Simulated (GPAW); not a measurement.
# EuCuBi: which magnetic order is lowest, part 2 of 2

Does EuCuBi prefer parallel or opposed moments, or none?

GPAW 26.7.0; PBE with U = 6 eV on Eu f; plane waves with GPAW's PAW setups, scalar-relativistic.

So far. Step 2 (Start 1: ferro ++): After 13 cycles the largest moment stands at 6.80 μB. Step 3 (Order 2, typed as antiferro +-): It lies 1.42 meV a seeded atom under the first start, and its largest moment is 6.80 μB against 6.80 μB.

### 4. Run 3 (antiferro q=(0,0,1/2) +-+-)

An opposed order shows whether the pairs that it reverses prefer unlike signs.

The cell is doubled to 12 atoms to hold this order. Its mesh is chosen so that both cells sample the same points.

Input file order3.py:

```python
import json
import numpy as np
from ase import Atoms
from ase.parallel import paropen, parprint
from gpaw import GPAW

atoms = Atoms(['Eu', 'Eu', 'Eu', 'Eu', 'Cu', 'Cu', 'Cu', 'Cu', 'Bi', 'Bi', 'Bi', 'Bi'],
    cell=[[4.66805217, 0.0, 0.0],
         [-2.33402608, 4.04265176, 0.0],
         [0.0, 0.0, 17.174512]],
    scaled_positions=[[0.0, 0.0, 0.25],
         [0.0, 0.0, 0.75],
         [0.0, 0.0, 0.0],
         [0.0, 0.0, 0.5],
         [0.33333333, 0.66666667, 0.375],
         [0.33333333, 0.66666667, 0.875],
         [0.66666667, 0.33333333, 0.125],
         [0.66666667, 0.33333333, 0.625],
         [0.66666667, 0.33333333, 0.375],
         [0.66666667, 0.33333333, 0.875],
         [0.33333333, 0.66666667, 0.125],
         [0.33333333, 0.66666667, 0.625]],
    pbc=True,
    magmoms=[7.0, -7.0, 7.0, -7.0, 0.0, 0.0, 0.0, 0.0, 0.0, 0.0, 0.0, 0.0])
atoms.calc = GPAW(mode={'name': 'pw', 'ecut': 700},
    xc='PBE',
    kpts={'size': (8, 8, 2), 'gamma': True},
    occupations={'name': 'fermi-dirac', 'width': 0.05},
    convergence={'density': 1e-05, 'energy': 1e-05},
    maxiter=200,
    setups={'Eu': ':f,6.0'},
    symmetry={'tolerance': 1e-4},
    txt='order3.txt')
e = atoms.get_potential_energy(force_consistent=True)
res = {'free_energy': e, 'energy_sigma0': atoms.get_potential_energy(), 'fermi_energy': atoms.calc.get_fermi_level()}
res['moments'] = atoms.get_magnetic_moments().tolist()
res['total'] = atoms.get_magnetic_moment()
parprint('site moments (muB):', np.round(res['moments'], 3))
parprint(f"total moment: {res['total']:.3f} muB")
parprint(f'free energy: {e:.6f} eV')
atoms.calc.write('order3.gpw')
with paropen('results.json', 'w') as f:
    json.dump(res, f)
```

The run is started by

```console
OMP_NUM_THREADS=1 mpirun -n 8 gpaw python order3.py > order3.log
```

Log:

```text
site moments (muB): [ 6.803 -6.803  6.803 -6.803 -0.    -0.    -0.014  0.014 -0.     0.
 -0.026  0.026]
total moment: 0.000 muB
free energy: -79.493754 eV

--- order3.txt ---
Input parameters:
  mode=PW(ecut=700),
  convergence={'density': 1e-05, 'energy': 1e-05},
  kpts=MonkhorstPack(size=(8, 8, 2), gamma=True),
  maxiter=200,
  occupations=Occupations(name='fermi-dirac', width=0.05),
  setups={'Eu': ':f,6.0'},
[...]
|         80 |         7.160 |     0.999 |         7.160 |     0.999 |
[...]
|         90 |         8.327 |     0.000 |         8.327 |     0.000 |
|         91 |         8.980 |     0.000 |         8.980 |     0.000 |
|         92 |         8.980 |     0.000 |         8.980 |     0.000 |
|        ... |               |           |               |           |
|        107 |        11.561 |     0.000 |        11.561 |     0.000 |

No gap
No difference between direct/indirect transitions

[key lines of the parts left out:]
Free energy:     -79.493754
Converged in 23 steps
dipole moment: (-51.145795, -88.588516, -94.079253)  # |e|*Ang
Fermi level: 7.485
```

Run time: 5 min. Hardware: 8 MPI ranks of AMD EPYC 7R32 (Zen 2), shared host; peak memory 5.4 GiB; 40 min of CPU time.

Spin moment in the augmentation sphere by atom:

```tsv
atom	spin moment in the augmentation sphere (μB)
Eu1	6.80
Eu2	-6.80
Eu3	6.80
Eu4	-6.80
Cu5	0.00
Cu6	0.00
Cu7	-0.01
Cu8	0.01
Bi9	0.00
Bi10	0.00
Bi11	-0.03
Bi12	0.03
```

Read from the output:

```yaml
magnetization: 0 μB
final_state: antiferromagnetic
```

It lies 1.28 meV a seeded atom under the first start, and its largest moment is 6.80 μB against 6.80 μB.

### 5. Start 4: no spin polarisation

A run without seeds gives the energy of the state without moments.

Input file nospin.py:

```python
import json
import numpy as np
from ase import Atoms
from ase.parallel import paropen, parprint
from gpaw import GPAW

atoms = Atoms(['Eu', 'Eu', 'Cu', 'Cu', 'Bi', 'Bi'],
    cell=[[4.66805217, 0.0, 0.0],
         [-2.33402608, 4.04265176, 0.0],
         [0.0, 0.0, 8.587256]],
    scaled_positions=[[0.0, 0.0, 0.5],
         [0.0, 0.0, 0.0],
         [0.33333333, 0.66666667, 0.75],
         [0.66666667, 0.33333333, 0.25],
         [0.66666667, 0.33333333, 0.75],
         [0.33333333, 0.66666667, 0.25]],
    pbc=True)
atoms.calc = GPAW(mode={'name': 'pw', 'ecut': 700},
    xc='PBE',
    kpts={'size': (8, 8, 4), 'gamma': True},
    occupations={'name': 'fermi-dirac', 'width': 0.05},
    convergence={'density': 1e-05, 'energy': 1e-05},
    maxiter=200,
    setups={'Eu': ':f,6.0'},
    symmetry={'tolerance': 1e-4},
    txt='nospin.txt')
e = atoms.get_potential_energy(force_consistent=True)
res = {'free_energy': e, 'energy_sigma0': atoms.get_potential_energy(), 'fermi_energy': atoms.calc.get_fermi_level()}
parprint(f'free energy: {e:.6f} eV')
atoms.calc.write('nospin.gpw')
with paropen('results.json', 'w') as f:
    json.dump(res, f)
```

The run is started by

```console
OMP_NUM_THREADS=1 mpirun -n 8 gpaw python nospin.py > nospin.log
```

Log:

```text
free energy: -18.258221 eV

--- nospin.txt ---
Input parameters:
  mode=PW(ecut=700),
  convergence={'density': 1e-05, 'energy': 1e-05},
  kpts=MonkhorstPack(size=(8, 8, 4), gamma=True),
  maxiter=200,
  occupations=Occupations(name='fermi-dirac', width=0.05),
  setups={'Eu': ':f,6.0'},
  symmetry=Symmetry(tolerance=0.0001),
  xc=XC(name='PBE')

Diagonalizing LCAO Hamiltonian
Converting LCAO to pw mode

[...]
|        ... |               |           |
|         34 |         4.839 |     2.000 |
|         35 |         4.839 |     2.000 |
|         36 |         4.970 |     2.000 |
|         37 |         6.696 |     2.000 |
[...]
|         47 |         8.643 |     0.000 |
|         48 |         8.643 |     0.000 |
|         49 |         8.876 |     0.000 |
|        ... |               |           |
|         55 |         9.367 |     0.000 |

No gap
No difference between direct/indirect transitions

[key lines of the parts left out:]
Free energy:     -18.258221
Converged in 138 steps
dipole moment: (-26.413342, -45.749249, -48.589421)  # |e|*Ang
Fermi level: 7.867
```

It took 5.9 min on 8 MPI ranks; peak memory 2.1 GiB; 47 min of CPU time.

Read from the output:

| Quantity | Value |
| --- | --- |
| final state | non-magnetic (no spin polarisation) |

It lies 10743 meV a seeded atom over the first start.

### 6. Ranking

These are free energies at a smearing of 0.05 eV, so its entropy term is in the differences. They are divided by the number of seeded atoms, so that cells of unlike size compare. Wavevectors q in the names are fractions of the reciprocal vectors of the first run's cell.

Orders:

```tsv
start	final state	typed order kept	energy over the lowest (meV a seeded atom)	largest site moment (μB)	net moment (μB a primitive cell)	mesh matched	CPU time (s)
ferro ++	ferromagnetic	yes	1.422	6.799	14.04	yes	658
antiferro +-	antiferromagnetic	yes	0	6.805	0	yes	624.6
antiferro q=(0,0,1/2) +-+-	antiferromagnetic	yes	0.1419	6.803	0	yes	2417
no spin polarisation	non-magnetic	-	10744	0	0	yes	2840
```

### 7. Outcome

| Property | Result |
| --- | --- |
| lowest state found | antiferromagnetic (typed antiferro +-) |
| largest site moment | 6.80 μB |
| next state | antiferromagnetic, 0.142 meV a seeded atom higher |
| run without spin seeds, over the lowest | 10744 meV a seeded atom |

The lowest state found is antiferromagnetic, reached from the start antiferro +-, with moments up to 6.80 μB. The two lowest states lie so close that the mesh, the functional or spin–orbit coupling could swap them. Under a U a spinless open shell is left with part-filled orbitals, which the U penalises, so its energy is no clean measure of what the moments gain. This is the lowest of 4 finished starts, no proof of the ground state. The f shell is half filled, so the spin-only picture is fair.

[Logs and program files are shortened in this print: banners, set-up blocks, solver, clock and traceback lines can be left out without a mark of their own.]

[Logs are printed without paths, hosts, clocks, repeated set-up lines and the standing remarks that a program may print on its own settings, such as how far it seeks lower states.]

[Hosts, paths, dates, database ids (printed as entryN), source tags and the programs' standing remarks are cut or masked in the printed files.]

[Where a cell is said to come from a database of computed structures, the database is the Materials Project.]
